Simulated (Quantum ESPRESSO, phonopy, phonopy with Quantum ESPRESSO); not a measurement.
Entries from a set of simulations; values are calculated unless marked as measured.

```xyz
2
Lattice="0.000 3.333 3.333 3.333 0.000 3.333 3.333 3.333 0.000" Properties=species:S:1:pos:R:3 pbc="T T T" subject="RbBr (Fm-3m): phonons against volume" method="DFT LDA, scalar-relativistic, plane waves, PseudoDojo norm-conserving pseudopotentials" program="Quantum ESPRESSO 7.5, phonopy with Quantum ESPRESSO 4.10.0 / 7.5 and phonopy 4.10.0" settings_of_one_run="cutoff 44 Ry, 4×4×4 k-mesh, fixed occupations, 2×2×2 supercell, supercell k mesh 2×2×2, displacement 0.02 Å" notes="The database entry behind the starting cell differs from later determinations by our own check (about 0.5 % short)." volume_expansion_coefficient_at_300_k="112.4 1e-6/K" isothermal_bulk_modulus_at_300_k="15.11 GPa" c_p_at_300_k="26.01 J/mol-atom/K" grueneisen_parameter_at_300_k="1.584" mean_mode_grueneisen_parameter_at_300_k="1.48"
Rb    0.000    0.000    0.000
Br    3.333    3.333    3.333
```

Wall times in the study that this comes from, which may hold more runs than are used here (LDA, RbBr, cutoff 44 Ry), on shared hosts:

| program | run | atoms | k-mesh | supercell | hardware | runs | wall time |
| --- | --- | --- | --- | --- | --- | --- | --- |
| Quantum ESPRESSO's pw.x | SCF | 2 | 4×4×4 | – | 4 MPI ranks of AMD EPYC 9R45 (Zen 5) | 1 | 1.7 s |
| Quantum ESPRESSO's pw.x | cell relaxation | 2 | 6×6×6 | – | 4 MPI ranks of AMD EPYC 9R45 (Zen 5) | 1 | 6.5 s |
| Quantum ESPRESSO's pw.x | SCF | 2 | 6×6×6 | – | 4 MPI ranks of AMD EPYC 9R45 (Zen 5) | 6 | 1.9 to 2.1 s each |
| Quantum ESPRESSO's ph.x | phonons by linear response | 2 | 6×6×6 | – | 4 MPI ranks of AMD EPYC 9R45 (Zen 5) | 6 | 14 s each |
| Quantum ESPRESSO's pw.x | SCF | 16 in the unit cell | 2×2×2 | 2×2×2 | 2 MPI ranks of AMD EPYC 9R45 (Zen 5) | 7 | 49 to 64 s each |

Each time is that of one step. Some steps read the files of earlier runs, which need not all be listed here.

[Logs are printed without paths, hosts, clocks, repeated set-up lines and the standing remarks that a program may print on its own settings, such as how far it seeks lower states.]

[Hosts, paths, dates, database ids (printed as entryN), source tags and the programs' standing remarks are cut or masked in the printed files.]

[A step with changed settings may run another functional than the one named; its input shows which.]

[Pressures of single members of a volume series are the stress at the run's cutoff; with an incomplete basis they can lie off −dE/dV of the same runs, and they are not shown converged.]
